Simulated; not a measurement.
**Si_F in MgF2 (P4_2/mnm), charge +1**

Aim: the structure, spin and electronic states of Si_F in MgF2 (P4_2/mnm) with charge +1. The model is a cell of 72 host atoms with 1 F taken out and 1 Si put in.

Calculated with an electronic-structure code; plane-wave PAW DFT, PBEsol; relaxation and single points of a defect supercell at fixed charge in a uniform background.

## Step 1: The starting structure

The cell holds 72 atoms: 24 Mg, 47 F and 1 Si. Its edges and angles: a = 9.279 Å, b = 9.279 Å, c = 9.191 Å, α = 90.0°, β = 90.0°, γ = 90.0°. It derives from MgF2 (space group P4_2/mnm). Nearest the centre at fractional (0.402, 0.598, 0.500): Si28 at 0.00 Å, Mg25 at 1.99 Å, Mg62 at 2.00 Å, Mg68 at 2.00 Å, F48 at 2.58 Å, F29 at 2.82 Å, F15 at 2.82 Å, F35 at 2.82 Å. The cell carries charge +1.

Known beforehand: the electronic dielectric constant, (2.03, 2.03, 2.06), and the static one, (5.73, 5.73, 4.84), from a response run on this crystal (DFPT, PBEsol) at that run's own cell.

The cell's shortest repeat is 9.2 Å.

## Step 2: Relaxation, PBEsol

Random displacements of about 0.05 Å break the site symmetry at the start, so that the relaxation can reach a distorted minimum if there is one. Forces are taken at one point at (¼, ¼, ¼). The cell holds 1 electron fewer than the neutral one, with a uniform background that keeps it neutral on the whole.

Input file qp1.relax/input.yaml:

```yaml
crystal:
  lattice:
    - [9.27873723, 0.0, 0.0]
    - [0.0, 9.27873723, 0.0]
    - [0.0, 0.0, 9.19092355]
  atoms:
    - { symbol: Mg, position: [0.25, 0.25, 0.16666667] }
    - { symbol: Mg, position: [0.0, 0.0, 0.0] }
    - { symbol: F, position: [0.34826869, 0.34826869, 0.0] }
    - { symbol: F, position: [0.40173131, 0.09826869, 0.16666667] }
    - { symbol: F, position: [0.15173131, 0.15173131, 0.0] }
    - { symbol: F, position: [0.09826869, 0.40173131, 0.16666667] }
    - { symbol: Mg, position: [0.25, 0.25, 0.5] }
    - { symbol: Mg, position: [0.0, 0.0, 0.33333333] }
    - { symbol: F, position: [0.34826869, 0.34826869, 0.33333333] }
    - { symbol: F, position: [0.40173131, 0.09826869, 0.5] }
    - { symbol: F, position: [0.15173131, 0.15173131, 0.33333333] }
    - { symbol: F, position: [0.09826869, 0.40173131, 0.5] }
    - { symbol: Mg, position: [0.25, 0.25, 0.83333333] }
    - { symbol: Mg, position: [0.0, 0.0, 0.66666667] }
    - { symbol: F, position: [0.34826869, 0.34826869, 0.66666667] }
    - { symbol: F, position: [0.40173131, 0.09826869, 0.83333333] }
    - { symbol: F, position: [0.15173131, 0.15173131, 0.66666667] }
    - { symbol: F, position: [0.09826869, 0.40173131, 0.83333333] }
    - { symbol: Mg, position: [0.25, 0.75, 0.16666667] }
    - { symbol: Mg, position: [0.0, 0.5, 0.0] }
    - { symbol: F, position: [0.34826869, 0.84826869, 0.0] }
    - { symbol: F, position: [0.40173131, 0.59826869, 0.16666667] }
    - { symbol: F, position: [0.15173131, 0.65173131, 0.0] }
    - { symbol: F, position: [0.09826869, 0.90173131, 0.16666667] }
    - { symbol: Mg, position: [0.25, 0.75, 0.5] }
    - { symbol: Mg, position: [0.0, 0.5, 0.33333333] }
    - { symbol: F, position: [0.34826869, 0.84826869, 0.33333333] }
    - { symbol: Si, position: [0.40173131, 0.59826869, 0.5] }
    - { symbol: F, position: [0.15173131, 0.65173131, 0.33333333] }
    - { symbol: F, position: [0.09826869, 0.90173131, 0.5] }
    - { symbol: Mg, position: [0.25, 0.75, 0.83333333] }
    - { symbol: Mg, position: [0.0, 0.5, 0.66666667] }
    - { symbol: F, position: [0.34826869, 0.84826869, 0.66666667] }
    - { symbol: F, position: [0.40173131, 0.59826869, 0.83333333] }
    - { symbol: F, position: [0.15173131, 0.65173131, 0.66666667] }
    - { symbol: F, position: [0.09826869, 0.90173131, 0.83333333] }
    - { symbol: Mg, position: [0.75, 0.25, 0.16666667] }
    - { symbol: Mg, position: [0.5, 0.0, 0.0] }
    - { symbol: F, position: [0.84826869, 0.34826869, 0.0] }
    - { symbol: F, position: [0.90173131, 0.09826869, 0.16666667] }
    - { symbol: F, position: [0.65173131, 0.15173131, 0.0] }
    - { symbol: F, position: [0.59826869, 0.40173131, 0.16666667] }
    - { symbol: Mg, position: [0.75, 0.25, 0.5] }
    - { symbol: Mg, position: [0.5, 0.0, 0.33333333] }
    - { symbol: F, position: [0.84826869, 0.34826869, 0.33333333] }
    - { symbol: F, position: [0.90173131, 0.09826869, 0.5] }
    - { symbol: F, position: [0.65173131, 0.15173131, 0.33333333] }
    - { symbol: F, position: [0.59826869, 0.40173131, 0.5] }
    - { symbol: Mg, position: [0.75, 0.25, 0.83333333] }
    - { symbol: Mg, position: [0.5, 0.0, 0.66666667] }
    - { symbol: F, position: [0.84826869, 0.34826869, 0.66666667] }
    - { symbol: F, position: [0.90173131, 0.09826869, 0.83333333] }
    - { symbol: F, position: [0.65173131, 0.15173131, 0.66666667] }
    - { symbol: F, position: [0.59826869, 0.40173131, 0.83333333] }
    - { symbol: Mg, position: [0.75, 0.75, 0.16666667] }
    - { symbol: Mg, position: [0.5, 0.5, 0.0] }
    - { symbol: F, position: [0.84826869, 0.84826869, 0.0] }
    - { symbol: F, position: [0.90173131, 0.59826869, 0.16666667] }
    - { symbol: F, position: [0.65173131, 0.65173131, 0.0] }
    - { symbol: F, position: [0.59826869, 0.90173131, 0.16666667] }
    - { symbol: Mg, position: [0.75, 0.75, 0.5] }
    - { symbol: Mg, position: [0.5, 0.5, 0.33333333] }
    - { symbol: F, position: [0.84826869, 0.84826869, 0.33333333] }
    - { symbol: F, position: [0.90173131, 0.59826869, 0.5] }
    - { symbol: F, position: [0.65173131, 0.65173131, 0.33333333] }
    - { symbol: F, position: [0.59826869, 0.90173131, 0.5] }
    - { symbol: Mg, position: [0.75, 0.75, 0.83333333] }
    - { symbol: Mg, position: [0.5, 0.5, 0.66666667] }
    - { symbol: F, position: [0.84826869, 0.84826869, 0.66666667] }
    - { symbol: F, position: [0.90173131, 0.59826869, 0.83333333] }
    - { symbol: F, position: [0.65173131, 0.65173131, 0.66666667] }
    - { symbol: F, position: [0.59826869, 0.90173131, 0.83333333] }
  host:
    repeats: [2, 2, 3]
    atoms:
      - { symbol: Mg, position: [0.5, 0.5, 0.5] }
      - { symbol: Mg, position: [0.0, 0.0, 0.0] }
      - { symbol: F, position: [0.69653738, 0.69653738, 0.0] }
      - { symbol: F, position: [0.80346262, 0.19653738, 0.5] }
      - { symbol: F, position: [0.30346262, 0.30346262, 0.0] }
      - { symbol: F, position: [0.19653738, 0.80346262, 0.5] }
total_charge: 1
basis:
  ecutwfc: 420
  xc_grid: 2
hamiltonian:
  xc: pbesol
  pseudopotentials: { kind: paw, paw: { folder: soft_1 }, xc_functional: pbe }
kpoints:
  mp_grid: { grid: [1, 1, 1], shift: [0.25, 0.25, 0.25] }
scf:
  occupations: { method: fixed }
  max_iter: 100
output:
  forces: true
  charged_corrections:
    epsilon: [2.03, 2.03, 2.06]
    static_epsilon: [5.73, 5.73, 4.84]
    defect_position: [0.401731, 0.598269, 0.5]
relax:
  f_tol: 0.02
  max_steps: 80
  random_displacement: { amplitude: 0.05, seed: 7579 }
checkpoint:
  write: "../qp1.relax.run"
  compress: false
  write_wavefunctions: true
  write_every: 100000
```

Launch:

```bash
$ dft run input.yaml --threads 4 --pin off --max-ram 15073MiB --backend cpu --events-out ev --progress --plain --runs-dir out
```

Numbers of over 12 decimals in the logs are rounded to 6 here.

The log of the run:

```text
[... repeated set-up lines and file paths are left out, and long positions are rounded to six places ...]
Engine: dft, x86_64-unknown-linux-gnu
Pseudopotentials: kind: paw
Pseudopotential: Mg, paw, valence charge 10, recommended cutoff 420 eV (normal), soft_1/Mg.paw
Pseudopotential: F, paw, valence charge 7, recommended cutoff 420 eV (normal), soft_1/F.paw
Pseudopotential: Si, paw, valence charge 4, recommended cutoff 420 eV (normal), soft_1/Si.paw
Functional definition: PBEsol
  exchange = pbesol_x
  correlation = pbesol_c
Crystal: 72 atoms, lattice volume = 791.292 Å³
Basis set: ecut = 420 eV, 15483 PW (Γ), exchange–correlation on 128×128×128 points (8 copies of the dense FFT grid, shifted against one another)
Bands: 358, of which v1, the nominal top of the filled ones, is band 286 counted from 1 (285 counted from 0)
Symmetry: 1 space group operations
k-points: 1
Non-local potential: Mg, projectors of the file, l = 0: 3, l = 1: 2, l = 2: 1
Non-local potential: F, projectors of the file, l = 0: 2, l = 1: 2, l = 2: 1
Non-local potential: Si, projectors of the file, l = 0: 2, l = 1: 2, l = 2: 1
PAW form: soft (Blöchl's): semilocal exchange-correlation on the pseudo side does not see the compensation charge
PAW frozen core: Mg, regenerated for the run's functional, and the local potential with it (the file was generated under x = pbe(κ = 0.804, μ = 0.219515), c = pbe(β = 0.066725))
PAW frozen core: F, regenerated for the run's functional, and the local potential with it (the file was generated under x = pbe(κ = 0.804, μ = 0.219515), c = pbe(β = 0.066725))
PAW frozen core: Si, regenerated for the run's functional, and the local potential with it (the file was generated under x = pbe(κ = 0.804, μ = 0.219515), c = pbe(β = 0.066725))
PAW one-centre angular grid: Mg, 110 points (default); XC on 64 Gauss nodes
PAW one-centre angular grid: F, 110 points (default); XC on 64 Gauss nodes
PAW one-centre angular grid: Si, 110 points (default); XC on 64 Gauss nodes
Initial density: superposition of atomic densities (chi_scale 0.1, normalization cell, long waves kept (reshape's long-wave potential 0.70 eV rms))
Initial wavefunctions: pseudopotential atomic-orbital guess
Functional: x = pbesol(κ = 0.804, μ = 0.123457), c = pbesol(β = 0.046)
SCF iter   1: F=—  HF=-84277.499383 eV  |F-HF|=—  |Δ(HF+E_count)|=         —  Δρ=1.32e-1  dr2=1.57e2  ethr=3.10e-3  ⟨swp⟩=5.0  Hψ=1063  notcnv=0  defer=70
preconditioner: auto → Resta (q_TF=auto, 2.585 Å⁻¹)  ε∞=3.1  [insulator: Δε(μ)=0.050 eV  Ē_g=17.707 eV  n_scr=250 (ndim 8)  ℏωp=25.7 eV  f_vac=0.002  ε∞_Penn≈3.1]
SCF iter   2: F=—  HF=-84248.961473 eV  |F-HF|=—  |Δ(HF+E_count)|=    2.85e1  Δρ=6.30e-2  dr2=2.62e1  ethr=3.10e-3  ⟨swp⟩=4.0  Hψ=669  notcnv=0  defer=70
SCF iter   3: F=—  HF=-84244.014881 eV  |F-HF|=—  |Δ(HF+E_count)|=    4.95e0  Δρ=3.22e-2  dr2=9.28e0  ethr=3.10e-3  ⟨swp⟩=3.0  Hψ=570  notcnv=0  defer=70
SCF iter   4: F=—  HF=-84243.028197 eV  |F-HF|=—  |Δ(HF+E_count)|=   9.87e-1  Δρ=2.20e-2  dr2=4.20e0  ethr=1.62e-3  ⟨swp⟩=3.0  Hψ=387  notcnv=0  defer=70
SCF iter   5: F=—  HF=-84242.140905 eV  |F-HF|=—  |Δ(HF+E_count)|=   8.87e-1  Δρ=1.22e-2  dr2=1.29e0  ethr=7.35e-4  ⟨swp⟩=3.0  Hψ=576  notcnv=0  defer=70
SCF iter   6: F=—  HF=-84242.036197 eV  |F-HF|=—  |Δ(HF+E_count)|=   1.05e-1  Δρ=1.48e-2  dr2=1.85e0  ethr=2.25e-4  ⟨swp⟩=3.0  Hψ=483  notcnv=0  defer=70
SCF iter   7: F=—  HF=-84242.042676 eV  |F-HF|=—  |Δ(HF+E_count)|=   6.48e-3  Δρ=1.23e-2  dr2=1.24e0  ethr=2.25e-4  ⟨swp⟩=2.0  Hψ=437  notcnv=0  defer=70
SCF iter   8: F=—  HF=-84241.993220 eV  |F-HF|=—  |Δ(HF+E_count)|=   4.95e-2  Δρ=1.03e-2  dr2=8.91e-1  ethr=2.18e-4  ⟨swp⟩=2.0  Hψ=293  notcnv=0  defer=68
SCF iter   9: F=—  HF=-84242.033945 eV  |F-HF|=—  |Δ(HF+E_count)|=   4.07e-2  Δρ=1.50e-2  dr2=1.98e0  ethr=1.56e-4  ⟨swp⟩=2.0  Hψ=437  notcnv=0  defer=69
SCF iter  10: F=—  HF=-84241.972613 eV  |F-HF|=—  |Δ(HF+E_count)|=   6.13e-2  Δρ=1.38e-2  dr2=1.66e0  ethr=1.56e-4  ⟨swp⟩=1.0  Hψ=382  notcnv=0  defer=66
SCF iter  11: F=—  HF=-84241.988169 eV  |F-HF|=—  |Δ(HF+E_count)|=   1.56e-2  Δρ=9.22e-3  dr2=7.50e-1  ethr=1.56e-4  ⟨swp⟩=2.0  Hψ=294  notcnv=0  defer=66
SCF iter  12: F=—  HF=-84241.974182 eV  |F-HF|=—  |Δ(HF+E_count)|=   1.40e-2  Δρ=9.03e-3  dr2=7.18e-1  ethr=1.31e-4  ⟨swp⟩=1.0  Hψ=292  notcnv=0  defer=66
SCF iter  13: F=—  HF=-84241.948147 eV  |F-HF|=—  |Δ(HF+E_count)|=   2.60e-2  Δρ=8.35e-3  dr2=6.17e-1  ethr=1.25e-4  ⟨swp⟩=1.0  Hψ=292  notcnv=0  defer=66
SCF iter  14: F=—  HF=-84241.957312 eV  |F-HF|=—  |Δ(HF+E_count)|=   9.17e-3  Δρ=1.40e-2  dr2=1.75e0  ethr=1.08e-4  ⟨swp⟩=1.0  Hψ=292  notcnv=0  defer=66  recentre
SCF iter  15: F=—  HF=-84241.951525 eV  |F-HF|=—  |Δ(HF+E_count)|=   5.79e-3  Δρ=1.36e-2  dr2=1.64e0  ethr=1.08e-4  ⟨swp⟩=1.0  Hψ=292  notcnv=0  defer=66
SCF iter  16: F=—  HF=-84241.951310 eV  |F-HF|=—  |Δ(HF+E_count)|=   2.16e-4  Δρ=8.58e-3  dr2=6.47e-1  ethr=1.08e-4  ⟨swp⟩=1.0  Hψ=292  notcnv=0  defer=66
SCF iter  17: F=—  HF=-84241.943595 eV  |F-HF|=—  |Δ(HF+E_count)|=   7.71e-3  Δρ=7.57e-3  dr2=5.07e-1  ethr=1.08e-4  ⟨swp⟩=1.0  Hψ=292  notcnv=0  defer=66
SCF iter  18: F=—  HF=-84241.941058 eV  |F-HF|=—  |Δ(HF+E_count)|=   2.54e-3  Δρ=2.67e-3  dr2=6.30e-2  ethr=8.86e-5  ⟨swp⟩=1.0  Hψ=292  notcnv=0  defer=66
SCF iter  19: F=—  HF=-84241.943743 eV  |F-HF|=—  |Δ(HF+E_count)|=   2.68e-3  Δρ=1.17e-2  dr2=1.21e0  ethr=1.10e-5  ⟨swp⟩=1.0  Hψ=292  notcnv=0  defer=66  recentre
SCF iter  20: F=—  HF=-84241.940951 eV  |F-HF|=—  |Δ(HF+E_count)|=   2.79e-3  Δρ=8.12e-4  dr2=5.87e-3  ethr=1.10e-5  ⟨swp⟩=1.0  Hψ=292  notcnv=0  defer=66
SCF iter  21: F=—  HF=-84241.942937 eV  |F-HF|=—  |Δ(HF+E_count)|=   1.99e-3  Δρ=2.91e-3  dr2=7.20e-2  ethr=1.03e-6  ⟨swp⟩=1.0  Hψ=292  notcnv=0  defer=66
SCF iter  22: F=—  HF=-84241.942837 eV  |F-HF|=—  |Δ(HF+E_count)|=   1.00e-4  Δρ=7.76e-4  dr2=5.31e-3  ethr=1.03e-6  ⟨swp⟩=1.0  Hψ=292  notcnv=0  defer=66
SCF iter  23: F=—  HF=-84241.942830 eV  |F-HF|=—  |Δ(HF+E_count)|=   6.74e-6  Δρ=2.58e-4  dr2=5.85e-4  ethr=9.28e-7  ⟨swp⟩=1.0  Hψ=292  notcnv=0  defer=66
SCF iter  24: F=—  HF=-84241.942838 eV  |F-HF|=—  |Δ(HF+E_count)|=   7.23e-6  Δρ=8.11e-4  dr2=5.81e-3  ethr=1.02e-7  ⟨swp⟩=1.0  Hψ=292  notcnv=0  defer=66  recentre
SCF iter  25: F=—  HF=-84241.942830 eV  |F-HF|=—  |Δ(HF+E_count)|=   7.82e-6  Δρ=1.27e-4  dr2=1.42e-4  ethr=1.02e-7  ⟨swp⟩=1.0  Hψ=292  notcnv=0  defer=66
SCF iter  26: F=-84241.942825 eV  HF=-84241.942830 eV  |F-HF|=4.58e-6  |Δ(HF+E_count)|=   1.74e-7  Δρ=2.92e-5  dr2=7.50e-6  ethr=1.75e-9  ⟨swp⟩=2.0  Hψ=701  notcnv=0
SCF 1 converged in 26 iterations: F = -84241.942825 eV  dr2 = 7.50e-6
[...]
relax step  18: F+E_penalty+E_count = -84250.63712967 eV  Δ(F+E_penalty+E_count) = -3.108e-2 eV  max|allowed force component| = 4.539e-1 eV/Å  Δτ_max = 0.1958 Å  (6 SCF iters, dr2 threshold 3.60e-5 eV, accepted)
relax step  19: F+E_penalty+E_count = -84250.72395346 eV  Δ(F+E_penalty+E_count) = -8.682e-2 eV  max|allowed force component| = 2.262e-1 eV/Å  Δτ_max = 0.2000 Å  (6 SCF iters, dr2 threshold 1.00e-4 eV, accepted)
relax step  20: F+E_penalty+E_count = -84250.76836011 eV  Δ(F+E_penalty+E_count) = -4.441e-2 eV  max|allowed force component| = 3.469e-1 eV/Å  Δτ_max = 0.1513 Å  (6 SCF iters, dr2 threshold 1.27e-5 eV, accepted)
relax step  21: F+E_penalty+E_count = -84250.85253961 eV  Δ(F+E_penalty+E_count) = -8.418e-2 eV  max|allowed force component| = 3.135e-1 eV/Å  Δτ_max = 0.1917 Å  (6 SCF iters, dr2 threshold 2.99e-5 eV, accepted)
relax step  22: F+E_penalty+E_count = -84250.93348091 eV  Δ(F+E_penalty+E_count) = -8.094e-2 eV  max|allowed force component| = 4.686e-1 eV/Å  Δτ_max = 0.1949 Å  (5 SCF iters, dr2 threshold 8.03e-5 eV, accepted)
relax step  23: F+E_penalty+E_count = -84251.12501378 eV  Δ(F+E_penalty+E_count) = -1.915e-1 eV  max|allowed force component| = 5.273e-1 eV/Å  Δτ_max = 0.2000 Å  (5 SCF iters, dr2 threshold 1.00e-4 eV, accepted)
relax step  24: F+E_penalty+E_count = -84251.27140609 eV  Δ(F+E_penalty+E_count) = -1.464e-1 eV  max|allowed force component| = 2.404e-1 eV/Å  Δτ_max = 0.1964 Å  (5 SCF iters, dr2 threshold 1.00e-4 eV, accepted)
relax step  25: F+E_penalty+E_count = -84251.18396578 eV  Δ(F+E_penalty+E_count) = +8.744e-2 eV  max|allowed force component| = 8.325e-1 eV/Å  Δτ_max = 0.1914 Å  (6 SCF iters, dr2 threshold 1.20e-5 eV, rejected (line search))
relax step  26: F+E_penalty+E_count = -84251.30884094 eV  Δ(F+E_penalty+E_count) = -3.743e-2 eV  max|allowed force component| = 3.775e-1 eV/Å  Δτ_max = 0.0957 Å  (8 SCF iters, accepted)
relax step  27: F+E_penalty+E_count = -84251.31092980 eV  Δ(F+E_penalty+E_count) = -2.089e-3 eV  max|allowed force component| = 1.911e-1 eV/Å  Δτ_max = 0.0936 Å  (5 SCF iters, dr2 threshold 2.96e-5 eV, accepted)
relax step  28: F+E_penalty+E_count = -84251.32888843 eV  Δ(F+E_penalty+E_count) = -1.796e-2 eV  max|allowed force component| = 1.314e-1 eV/Å  Δτ_max = 0.0344 Å  (5 SCF iters, dr2 threshold 9.36e-6 eV, accepted)
relax step  29: F+E_penalty+E_count = -84251.33094490 eV  Δ(F+E_penalty+E_count) = -2.056e-3 eV  max|allowed force component| = 2.212e-2 eV/Å  Δτ_max = 0.0119 Å  (5 SCF iters, dr2 threshold 4.43e-6 eV, accepted)
SCF iter   1: F=—  HF=-84251.329535 eV  |F-HF|=—  |Δ(HF+E_count)|=         —  Δρ=3.05e-4  dr2=3.65e-4  ethr=8.59e-7  ⟨swp⟩=4.0  Hψ=684  notcnv=0  defer=70
SCF iter   2: F=—  HF=-84251.329480 eV  |F-HF|=—  |Δ(HF+E_count)|=   5.50e-5  Δρ=1.57e-4  dr2=9.31e-5  ethr=6.38e-8  ⟨swp⟩=2.0  Hψ=622  notcnv=0  defer=66
SCF iter   3: F=—  HF=-84251.331150 eV  |F-HF|=—  |Δ(HF+E_count)|=   1.67e-3  Δρ=3.17e-5  dr2=4.49e-6  ethr=1.63e-8  ⟨swp⟩=2.0  Hψ=556  notcnv=0  defer=66
SCF iter   4: F=—  HF=-84251.331149 eV  |F-HF|=—  |Δ(HF+E_count)|=   6.62e-7  Δρ=1.01e-5  dr2=4.45e-7  ethr=7.86e-10  ⟨swp⟩=2.0  Hψ=486  notcnv=0  defer=66
SCF iter   5: F=-84251.331149 eV  HF=-84251.331149 eV  |F-HF|=4.50e-9  |Δ(HF+E_count)|=   5.76e-8  Δρ=2.44e-6  dr2=3.41e-8  ethr=1.75e-11  ⟨swp⟩=4.0  Hψ=1189  notcnv=0
SCF 30 converged in 5 iterations: F = -84251.331149 eV  dr2 = 3.41e-8
relax step  30: F+E_penalty+E_count = -84251.33114940 eV  Δ(F+E_penalty+E_count) = -2.045e-4 eV  max|allowed force component| = 3.064e-3 eV/Å  Δτ_max = 0.0029 Å  (5 SCF iters, accepted)
NSCF: frozen V_eff on 1 k-points
the band table was solved once a step of the walk had ended and its energy, with any forces and stress, was formed, with the checks that follow a solve (1512 applications of the Hamiltonian). They found nothing against the state; [...]
SCF converged after 5 iterations
Free energy (F): -84251.331149 eV
Harris-Foulkes:  -84251.331149 eV  (|F-HF|=4.50e-9)
Internal energy: -84251.331149 eV  (E = F + TS)
E sigma→0 (E₀):  -84251.331149 eV
Fermi energy:    7.234139 eV
--- Per-component energies (eV) ---
  E_band       = -9769.191583
  E_kinetic    = 11088.134440
  E_local      = -66549.804087  (includes V_loc(G=0)·N_el)
  E_nonlocal   = 8822.595209
  E_hartree    = 23406.743699
  E_xc         = -4282.060884
  E_vxc        = -5506.618464  (∫ρ·V_xc dr)
  E_paw        = -16771.775495  (= ΣΔE_a)
  E_vpaw       = -4437.014361  (= ΣTr[D̂ρ^β])
  E_aug_tail   = 0.028188  (compensation charges beyond the density's cutoff)
  E_ewald      = -39968.631280
  E_core_change = 3.439062  (= ΣΔE_core)
  E_smearing   = -0.000000  (= −TS)
  E_closure    = -0.000000  (closes the sum)
  E_deformation_potential = 13.035997  (in the stress; not in F)
  Σ components = -84251.331149   (vs F -84251.331149, Δ=0.00e0)
--- Forces (eV/Å), atoms counted from 1 ---
  atom   1  Mg     0.00166964     0.00129711    -0.00045545
  atom   2  Mg     0.00041470    -0.00179808     0.00029896
  [... 12 atoms left out ...]
  atom  15  F      0.00026167     0.00017716    -0.00072818
  [... 9 atoms left out ...]
  atom  25  Mg    -0.00047694    -0.00181999    -0.00008794
  [... 2 atoms left out ...]
  atom  28  Si    -0.00223783     0.00230992     0.00150988
  atom  29  F     -0.00119771    -0.00172545    -0.00118303
  [... 3 atoms left out ...]
  atom  33  F     -0.00101286    -0.00011506     0.00116608
  [... 1 atom left out ...]
  atom  35  F     -0.00275450     0.00015872    -0.00053045
  [... 12 atoms left out ...]
  atom  48  F     -0.00003314     0.00031947    -0.00005400
  [... 13 atoms left out ...]
  atom  62  Mg     0.00134569     0.00054179    -0.00306339
  [... 5 atoms left out ...]
  atom  68  Mg     0.00034794     0.00101462     0.00136430
  [... 2 atoms left out ...]
  atom  71  F      0.00003016    -0.00048003    -0.00013529
  [... 1 atom left out ...]
  max |Σ_I F_I| component: 8.18e-5 eV/Å
--- Charged-cell corrections in eV (Makov–Payne, q = +1.000 e, ε = [5.730, 5.730, 4.840]) ---
  F (periodic)     = -84251.331149  (uncorrected; the corrections below are reported, never added to it)
  E_corr1          = +0.406973  (monopole, q²α_M/2ε̄L, of the cell on which ε is isotropic)
  F Makov-Payne    = -84250.924177  (F + E_corr1; no measured alignment; for a localised charge, not one spread in a band: unchecked)
  no potential alignment in this run, which stands beside a crystal: run the host's input off dft write-host-input, and read the two finished runs by dft place-levels (neither reads a slab, a wire or a sheet, whose cell leaves a vacuum)
--- Band table (eV) ---
  k-point 0: bands = ["-68.2507", "-68.2493", "-68.2231", "-68.1381", [... 350 left out ...] "17.8655", "17.9089", "17.9528", "17.9972"]
--- Relaxed structure (30 steps of the walk, 28 accepted, 0 SCFs on fresh bases) ---
  F+E_penalty+E_count = -84251.33114940 eV   max|allowed force component| = 3.064e-3 eV/Å
  atoms:
    - { symbol: Mg, position: [0.250492, 0.241290, 0.164709] }
    - { symbol: Mg, position: [-0.000854, -0.008862, -0.000106] }
    [... 12 atoms left out ...]
    - { symbol: F, position: [0.348294, 0.336948, 0.669253] }
    [... 9 atoms left out ...]
    - { symbol: Mg, position: [0.276389, 0.909529, 0.499941] }
    [... 2 atoms left out ...]
    - { symbol: Si, position: [0.299945, 0.644518, 0.499863] }
    - { symbol: F, position: [0.174027, 0.618877, 0.345774] }
    [... 3 atoms left out ...]
    - { symbol: F, position: [0.346805, 0.885081, 0.699687] }
    [... 1 atom left out ...]
    - { symbol: F, position: [0.174177, 0.618583, 0.654081] }
    [... 12 atoms left out ...]
    - { symbol: F, position: [0.597149, 0.395877, 0.499902] }
    [... 13 atoms left out ...]
    - { symbol: Mg, position: [0.501515, 0.486627, 0.331318] }
    [... 5 atoms left out ...]
    - { symbol: Mg, position: [0.501597, 0.486576, 0.668528] }
    [... 2 atoms left out ...]
    - { symbol: F, position: [0.648739, 0.644436, 0.664978] }
    [... 1 atom left out ...]
```

Run time: 8.2 min. Hardware: 4 threads of Intel Xeon Platinum 8259CL at 2.50GHz (Skylake/Cascade Lake), shared host; peak memory 1.9 GiB.

(Part 1 of 2 ends here.)

[Logs are printed without paths, hosts, clocks, repeated set-up lines and the standing remarks that a program may print on its own settings, such as how far it seeks lower states.]

[Hosts, paths, dates, database ids (printed as entryN), source tags and the programs' standing remarks are cut or masked in the printed files.]

[A defect's name tells the site on which it was built; relaxed atoms can leave that site.]

[For some hosts the program warned that the k-mesh of the response run may be too coarse for force constants and the static dielectric constant; such warnings are not shown here.]
